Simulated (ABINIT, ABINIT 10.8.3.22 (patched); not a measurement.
**A GW run on BN (R3m) in ABINIT, with inputs changed**

What do changed inputs do to GW on BN (R3m)?

Program: ABINIT 10.8.3.22 (patched build). Level of theory: LDA and many-body steps on it, plane waves. Results are calculated unless marked as measured.

## Step 1: Starting point

Symmetry: R3m, No. 160, trigonal system. The conventional cell has a = 2.502 Å, b = 2.502 Å, c = 10.119 Å, α = 90.00°, β = 90.00°, γ = 120.00°. Nearest to B lie 3 N at 1.44 Å. Nearest to N lie 3 B at 1.44 Å. Farther neighbours and most contacts between anions are not listed.

The cell and positions are those that the Materials Project relaxed with its own functionals (PBE, PBE+U or r2SCAN), kept fixed. This is not the form that BN usually takes at ambient conditions.

## Step 2: Screening, 4×4×4 mesh, 12 bands, screening to 87.1 eV

This step: ABINIT 10.8.3.22 (patched build); RPA screening on LDA, plane waves, norm-conserving pseudopotentials.

The RPA dielectric matrix is built and inverted for each q.

run.abi reads:

```
acell 3*1.0 Angstrom
rprim 
  1.251121783212 0.722335498301 3.372934403305
  -1.251121783212 0.722335498301 3.372934403305
  0.000000000000 -1.444670996678 3.372934403289
ntypat 2
znucl 5 7
natom 2
typat 1 2
xred 
  0.999671200000 0.999671200000 0.999671200000
  0.332761800000 0.332761800000 0.332761800000
pp_dirpath "pseudos"
pseudos "B.upf, N.upf"
ecut 36
ngkpt 4 4 4
nshiftk 1
shiftk 0 0 0
kptopt 1
chksymbreak 0
istwfk *1
occopt 1
irdwfk 1
optdriver 3
nband 12
ecuteps 3.2
inclvkb 2
awtr 1
symchi 1
indata_prefix "in"
outdata_prefix "out"
tmpdata_prefix "tmp"
```

On the command line:

```console
$ abinit run.abi > log
```

Log:

```text
.Version 10.8.3.22 of ABINIT. v10.8.2 released Aug 2026.

 Symmetries : space group R3 m (#160); Bravais hR (rhombohedral)
[... echo of the input left out ...]
== DATASET  1 ==================================================================
-   mpi_nproc: 1, omp_nthreads: -1 (-1 if OMP is not activated)

--- !DatasetInfo
iteration_state: {dtset: 1, }
dimensions: {natom: 2, nkpt: 13, mband: 12, nsppol: 1, nspinor: 1, nspden: 1, mpw: 1285, }
cutoff_energies: {ecut:  36.0, pawecutdg:  -1.0, }
electrons: {nelect:   8.00000000E+00, charge:   0.00000000E+00, occopt:   1.00000000E+00, tsmear:   1.00000000E-02, }

 SCREENING: Calculation of the susceptibility and dielectric matrices

 Based on a program developped by R.W. Godby, V. Olevano, G. Onida, and L. Reining.
 Incorporated in ABINIT by V. Olevano, G.-M. Rignanese, and M. Torrent.
.Using double precision arithmetic ; gwpc =  8

[... cell and pseudopotentials left out ...]
--------------------------------------------------------------------------------

 ==== K-mesh for the wavefunctions ====
 Number of points in the irreducible wedge :    13
[... list of points left out ...]
 Together with  6 symmetry operations and time-reversal symmetry
 yields    64 points in the full Brillouin Zone.

 ==== Q-mesh for the screening function ====
 Number of points in the irreducible wedge :    13
[... list of points left out ...]
 Together with  6 symmetry operations and time-reversal symmetry
 yields    64 points in the full Brillouin Zone.

 setmesh: FFT mesh size selected  =    24x   24x   24
          total number of points  =        13824

 vcoul_init : cutoff-mode = AUXILIARY_FUNCTION
 q-points for optical limit:   1
     1)      0.000010    0.000020    0.000030

- screening: taking advantage of time-reversal symmetry
- Maximum band index for partially occupied states nbvw = 4
- Remaining bands to be divided among processors   nbcw = 8
- Number of bands treated by each node ~8

 Number of electrons calculated from density =    8.0000; Expected =    8.0000
 average of density, n =  0.064818
 r_s =    1.5443
 omega_plasma =   24.5586 [eV]

 calculating chi0 at frequencies [eV] :
  1    0.000000E+00    0.000000E+00
  2    0.000000E+00    2.455859E+01

--------------------------------------------------------------------------------
  q-point number  1        q = ( 0.000000, 0.000000, 0.000000) [r.l.u.]
--------------------------------------------------------------------------------
[... chi0 elements left out ...]
 For q-point:  0.000010 0.000020 0.000030
  dielectric constant =   3.8725
  dielectric constant without local fields =   4.1402

  Average fulfillment of the sum rule on Im[epsilon] for q-point    1 :     24.07  [%]
[... wings left out ...]
  q-point number  2        q = ( 0.250000, 0.000000, 0.000000) [r.l.u.]
--------------------------------------------------------------------------------
[... chi0 elements left out ...]
  Average fulfillment of the sum rule on Im[epsilon] for q-point    2 :     59.10  [%]

 [... 11 further q-points ...]
```

The job ended after 3.4 s (1 MPI rank of Intel Xeon Platinum 8375C at 2.90GHz (Ice Lake), shared host; peak memory 0.12 GiB).

Numbers from this step:

```
ε∞ with local fields, on this mesh, along the program's q direction : 3.873
the same without local fields                                       : 4.140
plasma frequency                                                    : 24.56 eV
plane waves in the screening matrix                                 : 29
```

Local fields lower ε∞ by 6 %. On a Γ-centred mesh this coarse the value itself is usually too large, while a short band sum pulls it down.

## Step 3: Base

The self-energy is evaluated for the states that the input lists, and the levels follow from it, in one-shot runs by the linearised quasiparticle equation.

This step: G0W0 on LDA, plane waves, norm-conserving pseudopotentials.

Changes to run.abi since step 2:

```diff
@@ -23,8 +23,19 @@
 irdwfk 1
-optdriver 3
+optdriver 4
 nband 12
+gwcalctyp 0
+ecutsigx 36
+symsigma 1
+nkptgw 3
+kptgw 
+  -0.2500000000 0.2500000000 0.0000000000
+  0.5000000000 0.5000000000 0.0000000000
+  0.0000000000 0.0000000000 0.0000000000
+bdgw 
+  3 6
+  3 6
+  3 7
 ecuteps 3.2
-inclvkb 2
-awtr 1
-symchi 1
+irdscr 1
+ppmodel 1
 indata_prefix "in"
```

On the command line:

```console
$ abinit run.abi > log
```

Log:

```text
.Version 10.8.3.22 of ABINIT. v10.8.2 released Aug 2026.

 Symmetries : space group R3 m (#160); Bravais hR (rhombohedral)
[... echo of the input left out ...]
== DATASET  1 ==================================================================
-   mpi_nproc: 1, omp_nthreads: -1 (-1 if OMP is not activated)

--- !DatasetInfo
iteration_state: {dtset: 1, }
dimensions: {natom: 2, nkpt: 13, mband: 12, nsppol: 1, nspinor: 1, nspden: 1, mpw: 1285, }
cutoff_energies: {ecut:  36.0, pawecutdg:  -1.0, }
electrons: {nelect:   8.00000000E+00, charge:   0.00000000E+00, occopt:   1.00000000E+00, tsmear:   1.00000000E-02, }

 SIGMA: Calculation of the GW corrections

 Based on a program developped by R.W. Godby, V. Olevano, G. Onida, and L. Reining.
 Incorporated in ABINIT by V. Olevano, G.-M. Rignanese, and M. Torrent.
.Using double precision arithmetic ; gwpc =  8

[... cell and pseudopotentials left out ...]
--------------------------------------------------------------------------------

 ==== K-mesh for the wavefunctions ====
 Number of points in the irreducible wedge :    13
[... list of points left out ...]
 Together with  6 symmetry operations and time-reversal symmetry
 yields    64 points in the full Brillouin Zone.

 ==== Q-mesh for screening function ====
 Number of points in the irreducible wedge :    13
[... list of points left out ...]
 Together with  6 symmetry operations and time-reversal symmetry
 yields    64 points in the full Brillouin Zone.

 vcoul_init : cutoff-mode = AUXILIARY_FUNCTION
 q-points for optical limit:   1
     1)      0.000010    0.000020    0.000030
 setmesh: FFT mesh size selected  =    40x   40x   40
          total number of points  =        64000

 Number of electrons calculated from density =    8.0000; Expected =    8.0000
 average of density, n =  0.064818
 r_s =    1.5443
 omega_plasma =   24.5586 [eV]

 === KS Band Gaps ===
  >>>> For spin  1
   Minimum direct gap =   5.3258 [eV], located at k-point      :   0.5000  0.5000  0.0000
   Fundamental gap    =   4.6794 [eV], Top of valence bands at :  -0.2500  0.2500  0.0000
                                       Bottom of conduction at :   0.5000  0.5000  0.0000
 SIGMA fundamental parameters:
 PLASMON POLE MODEL  1
 number of plane-waves for SigmaX                 1259
 number of plane-waves for SigmaC and W             29
 number of plane-waves for wavefunctions          1259
 number of bands                                    12
 number of independent spin polarizations            1
 number of spinorial components                      1
 number of k-points in IBZ                          13
 number of q-points in IBZ                          13
 number of symmetry operations                       6
 number of k-points in BZ                           64
 number of q-points in BZ                           64
 number of frequencies for dSigma/dE                 9
 frequency step for dSigma/dE [eV]                0.25
 number of omega for Sigma on real axis              0
 max omega for Sigma on real axis  [eV]           0.00
 zcut for avoiding poles [eV]                     0.10

 EPSILON^-1 parameters (SCR file):
 dimension of the eps^-1 matrix on file             29
 dimension of the eps^-1 matrix used                29
 number of plane-waves for wavefunctions          1259
 number of bands                                    12
 number of q-points in IBZ                          13
 number of frequencies                               2
 number of real frequencies                          1
 number of imag frequencies                          1

 matrix elements of self-energy operator (all in [eV])

 Perturbative Calculation

--- !SelfEnergy_ee
iteration_state: {dtset: 1, }
kpoint     : [  -0.250,    0.250,    0.000, ]
spin       : 1
KS_gap     :    6.314
QP_gap     :    8.467
Delta_QP_KS:    2.154
data: !SigmaeeData |
     Band     E0 <VxcDFT>   SigX SigC(E0)      Z dSigC/dE  Sig(E)    E-E0       E
        3  -3.405 -16.396 -22.369   4.899   0.789  -0.268 -17.243  -0.847  -4.252
        4   1.848 -16.057 -19.536   3.299   0.809  -0.236 -16.203  -0.145   1.702
        5   8.161 -11.896  -6.017  -3.457   0.829  -0.206  -9.888   2.008  10.169
        6  12.562  -9.659  -4.078  -3.645   0.842  -0.187  -8.028   1.631  14.193

--- !SelfEnergy_ee
iteration_state: {dtset: 1, }
kpoint     : [   0.500,    0.500,    0.000, ]
spin       : 1
KS_gap     :    5.326
QP_gap     :    7.364
Delta_QP_KS:    2.038
data: !SigmaeeData |
     Band     E0 <VxcDFT>   SigX SigC(E0)      Z dSigC/dE  Sig(E)    E-E0       E
        3  -1.762 -17.245 -22.715   4.752   0.798  -0.253 -17.818  -0.573  -2.335
        4   1.201 -15.172 -18.961   3.390   0.809  -0.237 -15.494  -0.323   0.879
[...]
--- !SelfEnergy_ee
iteration_state: {dtset: 1, }
kpoint     : [   0.000,    0.000,    0.000, ]
spin       : 1
KS_gap     :    6.183
QP_gap     :    7.675
Delta_QP_KS:    1.492
data: !SigmaeeData |
     Band     E0 <VxcDFT>   SigX SigC(E0)      Z dSigC/dE  Sig(E)    E-E0       E
[...]
5   7.279  -9.001  -4.344  -3.263   0.856  -0.168  -7.807   1.194   8.473
        6  14.067 -14.384  -7.315  -3.487   0.840  -0.191 -11.376   3.009  17.075
        7  14.067 -14.384  -7.315  -3.487   0.840  -0.191 -11.376   3.009  17.075

== END DATASET(S) ==============================================================
================================================================================

 -outvars: echo values of variables after computation  --------
           etotal      0.0000000000E+00
            nband          12
             nkpt          13
          spgroup         160
 [... the other variables as echoed above ...]

 Calculation completed.
```

Run time: 3 s. Hardware: 1 MPI rank; peak memory 0.14 GiB.

Numbers from this step:

| Quantity | Value |
| --- | --- |
| G0W0 gap on the points computed | 6.540 eV |
| starting gap on the mesh | 4.679 eV |
| k of the valence top | -0.25, 0.25, 0 |
| k of the conduction bottom | 0.5, 0.5, 0 |
| Z at the valence top | 0.809 |
| Z at the conduction bottom | 0.842 |
| least direct G0W0 gap on the computed points | 7.363 eV |

The gap on the mesh goes from 4.68 eV to 6.54 eV, a correction of +1.86 eV.

## Step 4: Exchange cutoff

Changes to run.abi since step 3:

```diff
@@ -26,3 +26,3 @@
 gwcalctyp 0
-ecutsigx 36
+ecutsigx 5.4
 symsigma 1
```

On the command line:

```console
$ abinit run.abi > log
```

Log:

```text
.Version 10.8.3.22 of ABINIT. v10.8.2 released Aug 2026.

 Symmetries : space group R3 m (#160); Bravais hR (rhombohedral)
[... echo of the input left out ...]
== DATASET  1 ==================================================================
-   mpi_nproc: 1, omp_nthreads: -1 (-1 if OMP is not activated)

--- !DatasetInfo
iteration_state: {dtset: 1, }
dimensions: {natom: 2, nkpt: 13, mband: 12, nsppol: 1, nspinor: 1, nspden: 1, mpw: 1285, }
cutoff_energies: {ecut:  36.0, pawecutdg:  -1.0, }
electrons: {nelect:   8.00000000E+00, charge:   0.00000000E+00, occopt:   1.00000000E+00, tsmear:   1.00000000E-02, }

 SIGMA: Calculation of the GW corrections

 Based on a program developped by R.W. Godby, V. Olevano, G. Onida, and L. Reining.
 Incorporated in ABINIT by V. Olevano, G.-M. Rignanese, and M. Torrent.
.Using double precision arithmetic ; gwpc =  8

[... cell and pseudopotentials left out ...]
--------------------------------------------------------------------------------

 ==== K-mesh for the wavefunctions ====
 Number of points in the irreducible wedge :    13
[... list of points left out ...]
 Together with  6 symmetry operations and time-reversal symmetry
 yields    64 points in the full Brillouin Zone.

 ==== Q-mesh for screening function ====
 Number of points in the irreducible wedge :    13
[... list of points left out ...]
 Together with  6 symmetry operations and time-reversal symmetry
 yields    64 points in the full Brillouin Zone.

 vcoul_init : cutoff-mode = AUXILIARY_FUNCTION
 q-points for optical limit:   1
     1)      0.000010    0.000020    0.000030
 setmesh: FFT mesh size selected  =    25x   25x   25
          total number of points  =        15625

 Number of electrons calculated from density =    8.0000; Expected =    8.0000
[...]
number of plane-waves for wavefunctions          1259
 number of bands                                    12
 number of q-points in IBZ                          13
 number of frequencies                               2
 number of real frequencies                          1
 number of imag frequencies                          1

 matrix elements of self-energy operator (all in [eV])

 Perturbative Calculation

--- !SelfEnergy_ee
iteration_state: {dtset: 1, }
kpoint     : [  -0.250,    0.250,    0.000, ]
spin       : 1
KS_gap     :    6.314
QP_gap     :    8.108
Delta_QP_KS:    1.794
data: !SigmaeeData |
     Band     E0 <VxcDFT>   SigX SigC(E0)      Z dSigC/dE  Sig(E)    E-E0       E
        3  -3.405 -16.396 -21.889   4.899   0.789  -0.268 -16.864  -0.469  -3.874
        4   1.848 -16.057 -18.888   3.299   0.809  -0.236 -15.678   0.379   2.227
        5   8.161 -11.896  -5.818  -3.457   0.829  -0.206  -9.722   2.174  10.335
[...]
--- !SelfEnergy_ee
iteration_state: {dtset: 1, }
kpoint     : [   0.500,    0.500,    0.000, ]
spin       : 1
KS_gap     :    5.326
QP_gap     :    7.036
Delta_QP_KS:    1.710
data: !SigmaeeData |
     Band     E0 <VxcDFT>   SigX SigC(E0)      Z dSigC/dE  Sig(E)    E-E0       E
[...]
--- !SelfEnergy_ee
iteration_state: {dtset: 1, }
kpoint     : [   0.000,    0.000,    0.000, ]
spin       : 1
KS_gap     :    6.183
QP_gap     :    7.165
Delta_QP_KS:    0.982
data: !SigmaeeData |
     Band     E0 <VxcDFT>   SigX SigC(E0)      Z dSigC/dE  Sig(E)    E-E0       E
[...]
6  14.067 -14.384  -6.957  -3.487   0.840  -0.191 -11.076   3.309  17.375
        7  14.067 -14.384  -6.957  -3.487   0.840  -0.191 -11.076   3.309  17.375

== END DATASET(S) ==============================================================
================================================================================

 -outvars: echo values of variables after computation  --------
           etotal      0.0000000000E+00
            nband          12
             nkpt          13
          spgroup         160
 [... the other variables as echoed above ...]

 Calculation completed.
```

It took 2 s on 1 MPI rank; peak memory 0.11 GiB.

This step gave:

```yaml
g0w0_gap_on_the_points_computed: 6.143 eV
starting_gap_on_the_mesh: 4.679 eV
k_of_the_valence_top: -0.25, 0.25, 0
k_of_the_conduction_bottom: 0.5, 0.5, 0
z_at_the_valence_top: 0.809
z_at_the_conduction_bottom: 0.842
least_direct_g0w0_gap_on_the_computed_points: 7.036 eV
```

## Step 5: Smaller part of the screening matrix

Changes to run.abi since step 4:

```diff
@@ -26,3 +26,3 @@
 gwcalctyp 0
-ecutsigx 5.4
+ecutsigx 36
 symsigma 1
@@ -37,3 +37,3 @@
   3 7
-ecuteps 3.2
+ecuteps 0.8
 irdscr 1
```

On the command line:

```console
$ abinit run.abi > log
```

Log:

```text
.Version 10.8.3.22 of ABINIT. v10.8.2 released Aug 2026.

 Symmetries : space group R3 m (#160); Bravais hR (rhombohedral)
[... echo of the input left out ...]
== DATASET  1 ==================================================================
-   mpi_nproc: 1, omp_nthreads: -1 (-1 if OMP is not activated)

--- !DatasetInfo
iteration_state: {dtset: 1, }
dimensions: {natom: 2, nkpt: 13, mband: 12, nsppol: 1, nspinor: 1, nspden: 1, mpw: 1285, }
cutoff_energies: {ecut:  36.0, pawecutdg:  -1.0, }
electrons: {nelect:   8.00000000E+00, charge:   0.00000000E+00, occopt:   1.00000000E+00, tsmear:   1.00000000E-02, }

 SIGMA: Calculation of the GW corrections

 Based on a program developped by R.W. Godby, V. Olevano, G. Onida, and L. Reining.
 Incorporated in ABINIT by V. Olevano, G.-M. Rignanese, and M. Torrent.
.Using double precision arithmetic ; gwpc =  8

[... cell and pseudopotentials left out ...]
--------------------------------------------------------------------------------

 ==== K-mesh for the wavefunctions ====
 Number of points in the irreducible wedge :    13
[... list of points left out ...]
 Together with  6 symmetry operations and time-reversal symmetry
 yields    64 points in the full Brillouin Zone.

 ==== Q-mesh for screening function ====
 Number of points in the irreducible wedge :    13
[... list of points left out ...]
 Together with  6 symmetry operations and time-reversal symmetry
 yields    64 points in the full Brillouin Zone.

 vcoul_init : cutoff-mode = AUXILIARY_FUNCTION
 q-points for optical limit:   1
     1)      0.000010    0.000020    0.000030
 setmesh: FFT mesh size selected  =    40x   40x   40
          total number of points  =        64000

 Number of electrons calculated from density =    8.0000; Expected =    8.0000
[...]
number of plane-waves for wavefunctions          1259
 number of bands                                    12
 number of q-points in IBZ                          13
 number of frequencies                               2
 number of real frequencies                          1
 number of imag frequencies                          1

 matrix elements of self-energy operator (all in [eV])

 Perturbative Calculation

--- !SelfEnergy_ee
iteration_state: {dtset: 1, }
kpoint     : [  -0.250,    0.250,    0.000, ]
spin       : 1
KS_gap     :    6.314
QP_gap     :    9.343
Delta_QP_KS:    3.029
data: !SigmaeeData |
     Band     E0 <VxcDFT>   SigX SigC(E0)      Z dSigC/dE  Sig(E)    E-E0       E
        3  -3.405 -16.396 -22.369   4.050   0.834  -0.199 -17.999  -1.603  -5.008
        4   1.848 -16.057 -19.536   2.822   0.855  -0.170 -16.618  -0.561   1.286
        5   8.161 -11.896  -6.017  -3.009   0.860  -0.163  -9.428   2.468  10.629
[...]
--- !SelfEnergy_ee
iteration_state: {dtset: 1, }
kpoint     : [   0.500,    0.500,    0.000, ]
spin       : 1
KS_gap     :    5.326
QP_gap     :    8.041
Delta_QP_KS:    2.715
data: !SigmaeeData |
     Band     E0 <VxcDFT>   SigX SigC(E0)      Z dSigC/dE  Sig(E)    E-E0       E
[...]
--- !SelfEnergy_ee
iteration_state: {dtset: 1, }
kpoint     : [   0.000,    0.000,    0.000, ]
spin       : 1
KS_gap     :    6.183
QP_gap     :    8.635
Delta_QP_KS:    2.452
data: !SigmaeeData |
     Band     E0 <VxcDFT>   SigX SigC(E0)      Z dSigC/dE  Sig(E)    E-E0       E
[...]
6  14.067 -14.384  -7.315  -3.274   0.862  -0.161 -11.114   3.270  17.337
        7  14.067 -14.384  -7.315  -3.274   0.862  -0.161 -11.114   3.270  17.337

== END DATASET(S) ==============================================================
================================================================================

 -outvars: echo values of variables after computation  --------
           etotal      0.0000000000E+00
            nband          12
             nkpt          13
          spgroup         160
 [... the other variables as echoed above ...]

 Calculation completed.
```

Run time: 3 s. Hardware: 1 MPI rank; peak memory 0.14 GiB.

Numbers from this step:

```
G0W0 gap on the points computed              : 7.231 eV
starting gap on the mesh                     : 4.679 eV
k of the valence top                         : -0.25, 0.25, 0
k of the conduction bottom                   : 0.5, 0.5, 0
Z at the valence top                         : 0.855
Z at the conduction bottom                   : 0.866
least direct G0W0 gap on the computed points : 8.041 eV
```

[end of part 1 of 2]

[Paths, hosts, dates, memory and timing lines, banners, echoed tables and standing remarks are left out of the program output.]

[Logs are printed without paths, hosts, clocks, repeated set-up lines and the standing remarks that a program may print on its own settings, such as how far it seeks lower states.]

[Runs of the session that timed out or met a known fault of the program may be left out.]

[Hosts, paths, dates, database ids (printed as entryN), source tags and the programs' standing remarks are cut or masked in the printed files.]

[G0W0 gaps are taken among the corrected bands and points alone; a level outside them can change the order at an edge.]

[Where the unnamed code stands beside ABINIT at settings called matched, ABINIT's density can come from a denser mesh and the files from another edition; pairs whose starting gaps differed by over 0.03 eV were left out, so agreement reads better than it is.]
